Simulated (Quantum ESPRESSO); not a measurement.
## KMnAs: which magnetic order is lowest

Aim: find out which collinear order of KMnAs costs least.

Calculated with Quantum ESPRESSO 7.5; LDA; plane waves with GBRV 1.5 LDA potentials, no spin-orbit coupling.

## (1) Starting point

Symmetry: P4/nmm, No. 129, tetragonal system. Conventional cell: a = 4.372 Å, b = 4.372 Å, c = 7.975 Å, α = 90.00°, β = 90.00°, γ = 90.00°. K has 6 As at 3.40 to 4.13 Å and 4 Mn at 3.53 Å and 4 K at 3.94 Å nearest. Nearest to Mn lie 4 As at 2.58 Å and 4 Mn at 3.09 Å and 4 K at 3.53 Å. Nearest to As lie 4 Mn at 2.58 Å and 6 K at 3.40 to 4.13 Å and 4 As at 4.12 Å. Farther neighbours are not listed.

The cell comes from Materials Project 2023-11-01, a database of computed structures, and need not be the stable phase.

## (2) Run 1, typed as ferro ++

The signs are those of the starting moments on the seeded atoms, the atoms that are given a moment.

pw.in

```
&CONTROL
  calculation = 'scf'
  prefix = 'pwscf'
  outdir = './tmp'
  pseudo_dir = './pseudo'
  disk_io = 'nowf'
/
&SYSTEM
  ibrav = 0
  celldm(1) = 8
  nat = 6
  ntyp = 3
  ecutwfc = 40
  ecutrho = 280
  nbnd = 43
  occupations = 'smearing'
  smearing = 'fd'
  degauss = 0.00734986
  nspin = 2
  starting_magnetization(1) = 0
  starting_magnetization(2) = 0.2333
  starting_magnetization(3) = 0
/
&ELECTRONS
  conv_thr = 1.2d-08
  electron_maxstep = 150
  mixing_beta = 0.3
/
ATOMIC_SPECIES
K      39.0983 k_lda_v1.4.uspp.F.UPF
Mn     54.9380 mn_lda_v1.5.uspp.F.UPF
As     74.9216 as_lda_v1.uspp.F.UPF
CELL_PARAMETERS alat
   1.0327039104112    0.0000000000000    0.0000000000000
   0.0000000000000    1.0327039104112    0.0000000000000
   0.0000000000000    0.0000000000000    1.8837335668688
ATOMIC_POSITIONS crystal
K       0.5000000000    0.0000000000    0.6528580000
K       0.0000000000    0.5000000000    0.3471420000
Mn      0.5000000000    0.5000000000    0.0000000000
Mn      0.0000000000    0.0000000000    0.0000000000
As      0.5000000000    0.0000000000    0.1707350000
As      0.0000000000    0.5000000000    0.8292650000
K_POINTS automatic
6 6 6 0 0 0
```

On the command line:

```console
OMP_NUM_THREADS=1 mpirun -n 4 pw.x -nk 4 -in pw.in > pw.out
```

The program printed:

```text
Program PWSCF v.7.5 starts

     Message from routine setup:
     using ibrav=0 with symmetry is DISCOURAGED, use correct ibrav instead

     K-points division:     npool     =       4
     Subspace diagonalization in iterative solution of the eigenvalue problem:

     G-vector sticks info
     --------------------
     sticks:   dense  smooth     PW     G-vecs:    dense   smooth      PW
     Sum        1517     869    261                81277    35145    5693

     Using Slab Decomposition

     bravais-lattice index     =            0
     lattice parameter (alat)  =       8.0000  a.u.
     unit-cell volume          =    1028.5871 (a.u.)^3
     number of atoms/cell      =            6
     number of atomic types    =            3
     number of electrons       =        58.00
     number of Kohn-Sham states=           43
     kinetic-energy cutoff     =      40.0000  Ry
     charge density cutoff     =     280.0000  Ry
     scf convergence threshold =      1.2E-08
     mixing beta               =       0.3000
     number of iterations used =            8  plain     mixing
     Exchange-correlation= SLA  PZ   NOGX NOGC
                           (   1   1   0   0   0   0   0)

     celldm(1)=   8.000000  celldm(2)=   0.000000  celldm(3)=   0.000000
     celldm(4)=   0.000000  celldm(5)=   0.000000  celldm(6)=   0.000000

     crystal axes: (cart. coord. in units of alat)
               a(1) = (   1.032704   0.000000   0.000000 )
               a(2) = (   0.000000   1.032704   0.000000 )
               a(3) = (   0.000000   0.000000   1.883734 )

     reciprocal axes: (cart. coord. in units 2 pi/alat)
               b(1) = (  0.968332  0.000000  0.000000 )
               b(2) = (  0.000000  0.968332  0.000000 )
               b(3) = (  0.000000  0.000000  0.530861 )

     PseudoPot. # 1 for K  read from file:
     k_lda_v1.4.uspp.F.UPF
     Pseudo is Ultrasoft + core correction, Zval =  9.0
     Generated by new atomic code, or converted to UPF format
     Using radial grid of  841 points,  6 beta functions with:
                l(1) =   0
                l(2) =   0
                l(3) =   1
                l(4) =   1
                l(5) =   2
                l(6) =   2
     Q(r) pseudized with  6 coefficients,  rinner =    1.500   1.500   1.500
                                                       1.500   1.500

     PseudoPot. # 2 for Mn read from file:
     mn_lda_v1.5.uspp.F.UPF
     Pseudo is Ultrasoft + core correction, Zval = 15.0
     Generated by new atomic code, or converted to UPF format
     Using radial grid of  859 points,  6 beta functions with:
                l(1) =   0
                l(2) =   0
                l(3) =   1
                l(4) =   1
                l(5) =   2
                l(6) =   2
     Q(r) pseudized with  8 coefficients,  rinner =    0.950   0.950   0.950
                                                       0.950   0.950

     PseudoPot. # 3 for As read from file:
     as_lda_v1.uspp.F.UPF
     Pseudo is Ultrasoft + core correction, Zval =  5.0
     Generated by new atomic code, or converted to UPF format
     Using radial grid of  875 points,  6 beta functions with:
                l(1) =   0
                l(2) =   0
                l(3) =   1
                l(4) =   1
                l(5) =   2
                l(6) =   2
     Q(r) pseudized with  8 coefficients,  rinner =    1.300   1.300   1.300
                                                       1.300   1.300

     atomic species   valence    mass     pseudopotential
     K                 9.00    39.09830     K ( 1.00)
     Mn               15.00    54.93800     Mn( 1.00)
     As                5.00    74.92160     As( 1.00)

     Starting magnetic structure
     atomic species   magnetization
     K               0.000
     Mn              0.233
     As              0.000

     16 Sym. Ops., with inversion, found ( 8 have fractional translation)

   Cartesian axes

     site n.     atom                  positions (alat units)
         1        K      tau(   1) = (   0.5163520   0.0000000   1.2298105  )
         2        K      tau(   2) = (   0.0000000   0.5163520   0.6539230  )
         3        Mn     tau(   3) = (   0.5163520   0.5163520   0.0000000  )
         4        Mn     tau(   4) = (   0.0000000   0.0000000   0.0000000  )
         5        As     tau(   5) = (   0.5163520   0.0000000   0.3216193  )
         6        As     tau(   6) = (   0.0000000   0.5163520   1.5621143  )

     number of k points=    40  Fermi-Dirac smearing, width (Ry)=  0.0073
                       cart. coord. in units 2pi/alat
        k(    1) = (   0.0000000   0.0000000   0.0000000), wk =   0.0046296
        k(    2) = (   0.0000000   0.0000000   0.0884768), wk =   0.0092593
        k(    3) = (   0.0000000   0.0000000   0.1769535), wk =   0.0092593
        k(    4) = (   0.0000000   0.0000000  -0.2654303), wk =   0.0046296
        k(    5) = (   0.0000000   0.1613886   0.0000000), wk =   0.0185185
        [... 35 further k-points ...]

     Dense  grid:    81277 G-vectors     FFT dimensions: (  48,  48,  81)

     Smooth grid:    35145 G-vectors     FFT dimensions: (  36,  36,  64)

     Check: negative core charge=   -0.000018
     Generating pointlists ...
     new r_m :   0.3309 (alat units)  2.6475 (a.u.) for type    1
     new r_m :   0.2509 (alat units)  2.0075 (a.u.) for type    2
     new r_m :   0.2509 (alat units)  2.0075 (a.u.) for type    3

     Initial potential from superposition of free atoms

     starting charge      55.9939, renormalised to      58.0000
     Starting wfcs are   50 randomized atomic wfcs

     Self-consistent Calculation

     iteration #  1     ecut=    40.00 Ry     beta= 0.30
     Davidson diagonalization with overlap
     ethr =  1.00E-02,  avg # of iterations =  6.2

     total energy              =    -611.87388716 Ry
     estimated scf accuracy    <      11.13113461 Ry

     total magnetization       =     4.59 Bohr mag/cell
     absolute magnetization    =     4.74 Bohr mag/cell

     iteration #  2     ecut=    40.00 Ry     beta= 0.30
     Davidson diagonalization with overlap
     ethr =  1.00E-02,  avg # of iterations =  3.5

     total energy              =    -613.37277294 Ry
     estimated scf accuracy    <      35.59757823 Ry

     total magnetization       =     0.72 Bohr mag/cell
     absolute magnetization    =     0.73 Bohr mag/cell

     iteration #  3     ecut=    40.00 Ry     beta= 0.30
     Davidson diagonalization with overlap
     ethr =  1.00E-02,  avg # of iterations =  2.0

     total energy              =    -615.94988513 Ry
     estimated scf accuracy    <       0.46744305 Ry

     total magnetization       =     5.91 Bohr mag/cell
     absolute magnetization    =     6.18 Bohr mag/cell

     [... further iterations left out ...]

     iteration # 14     ecut=    40.00 Ry     beta= 0.30
     Davidson diagonalization with overlap
     ethr =  2.64E-09,  avg # of iterations =  2.0

     total energy              =    -615.96114483 Ry
     estimated scf accuracy    <       0.00000032 Ry

     total magnetization       =     7.69 Bohr mag/cell
     absolute magnetization    =     7.96 Bohr mag/cell

     iteration # 15     ecut=    40.00 Ry     beta= 0.30
     Davidson diagonalization with overlap
     ethr =  5.46E-10,  avg # of iterations =  5.1

     total energy              =    -615.96114496 Ry
     estimated scf accuracy    <       0.00000009 Ry

     total magnetization       =     7.69 Bohr mag/cell
     absolute magnetization    =     7.96 Bohr mag/cell

     iteration # 16     ecut=    40.00 Ry     beta= 0.30
     Davidson diagonalization with overlap
     ethr =  1.54E-10,  avg # of iterations =  3.5

     total energy              =    -615.96114497 Ry
     estimated scf accuracy    <       0.00000002 Ry

     total magnetization       =     7.69 Bohr mag/cell
     absolute magnetization    =     7.96 Bohr mag/cell

     iteration # 17     ecut=    40.00 Ry     beta= 0.30
     Davidson diagonalization with overlap
     ethr =  3.40E-11,  avg # of iterations =  5.2

     Magnetic moment per site  (integrated on atomic sphere of radius R)
     atom   1 (R=0.331)  charge=  8.0698  magn=  0.0364
     atom   2 (R=0.331)  charge=  8.0698  magn=  0.0364
     atom   3 (R=0.251)  charge= 13.2973  magn=  3.4575
     atom   4 (R=0.251)  charge= 13.2973  magn=  3.4575
     atom   5 (R=0.251)  charge=  3.0072  magn= -0.0432
     atom   6 (R=0.251)  charge=  3.0072  magn= -0.0432

     End of self-consistent calculation

     [... lines left out ...]
     the Fermi energy is     6.9235 ev

!    total energy              =    -615.96114498 Ry
     estimated scf accuracy    <          1.6E-09 Ry
     smearing contrib. (-TS)   =      -0.01104684 Ry
     internal energy E=F+TS    =    -615.95009814 Ry

     The total energy is F=E-TS. E is the sum of the following terms:
     one-electron contribution =    -470.21472140 Ry
     hartree contribution      =     249.88374098 Ry
     xc contribution           =    -132.56686004 Ry
     ewald contribution        =    -263.05225768 Ry

     total magnetization       =     7.69 Bohr mag/cell
     absolute magnetization    =     7.96 Bohr mag/cell

     convergence has been achieved in  17 iterations

=------------------------------------------------------------------------------=
   JOB DONE.
=------------------------------------------------------------------------------=
```

Run time: 2 min. Hardware: 4 MPI ranks of Arm Neoverse V2, shared host; peak memory 0.87 GiB.

Spin moment in the atom's sphere by atom:

```
atom  spin moment in the atom's sphere (μB)
  K1                                   0.04
  K2                                   0.04
 Mn3                                   3.46
 Mn4                                   3.46
 As5                                  -0.04
 As6                                  -0.04
```

Numbers from this step:

```
smearing term TS       : 0.1503 eV
magnetization          : 7.693 μB
absolute magnetization : 7.959 μB
final state            : ferromagnetic
```

Spin density in the ac plane at fractional y = 0.000, with atoms of K and Mn and As within 0.2 Å of it.

Ten even steps from '_' (0.0 e/Å³) to '@' (5.3 e/Å³), each cell a mean:
```
%%==..__________________::**
::..______________________::
____________________________
____________________________
____________________________
____________________________
____________________________
____________________________
____________________________
____________________________
____________________________
____________________________
____________________________
____________________________
____________________________
____________________________
____________________________
____________________________
____________________________
____________________________
____________________________
____________________________
==::____________________..--
@@++..__________________::##
```
Columns run along a (4.4 Å), rows up along c (8.0 Å). Atoms in or near the plane, at fractional coordinates: K at (0.50, 0.65), Mn at (0.00, 0.00), As at (0.50, 0.17).

Valence density in the ac plane at fractional y = 0.000, with atoms of K and Mn and As within 0.2 Å of it. It is the smooth field of the valence electrons, not physical close to the nuclei.

Values in e/Å³, 24 rows by 14 columns, each cell a mean:
```
16 11  2  0  0  0  0  0  0  0  0  1  4 15
 6  3  1  0  0  0  0  0  0  0  0  0  1  4
 1  0  0  0  0  0  0  0  0  0  0  0  0  1
 0  0  0  0  0  0  0  0  0  0  0  0  0  0
 0  0  0  0  0  0  0  0  0  0  0  0  0  0
 0  0  0  0  0  0  1  1  1  0  0  0  0  0
 0  0  0  0  0  1  2  3  2  1  0  0  0  0
 0  0  0  0  1  2  3  3  3  2  0  0  0  0
 0  0  0  0  1  3  3  2  3  2  0  0  0  0
 0  0  0  0  1  2  3  3  3  1  0  0  0  0
 0  0  0  0  0  1  1  1  1  0  0  0  0  0
 0  0  0  0  0  0  0  0  0  0  0  0  0  0
 0  0  0  0  0  0  0  0  0  0  0  0  0  0
 0  0  0  0  0  0  0  0  0  0  0  0  0  0
 0  0  0  0  0  0  0  0  0  0  0  0  0  0
 0  0  0  0  0  0  0  0  0  0  0  0  0  0
 0  0  0  0  0  0  0  0  0  0  0  0  0  0
 0  0  0  0  0  0  1  1  1  0  0  0  0  0
 0  0  0  0  0  1  0  0  0  1  0  0  0  0
 0  0  0  0  1  0  1  2  0  1  0  0  0  0
 0  0  0  0  1  0  0  1  0  1  0  0  0  0
 1  1  0  0  0  1  0  0  1  1  0  0  1  1
10  5  1  0  0  0  0  0  0  0  0  1  2  7
14 12  2  0  0  0  0  0  0  0  0  1  5 16
```
Columns run along a (4.4 Å), rows up along c (8.0 Å). Atoms in or near the plane, at fractional coordinates: K at (0.50, 0.65), Mn at (0.00, 0.00), As at (0.50, 0.17).

(Part 1 of 3 ends here.)

[Logs and program files are shortened in this print: banners, set-up blocks, solver, clock and traceback lines can be left out without a mark of their own.]

[Logs are printed without paths, hosts, clocks, repeated set-up lines and the standing remarks that a program may print on its own settings, such as how far it seeks lower states.]

[Hosts, paths, dates, database ids (printed as entryN), source tags and the programs' standing remarks are cut or masked in the printed files.]

[Where a cell is said to come from a database of computed structures, the database is the Materials Project.]
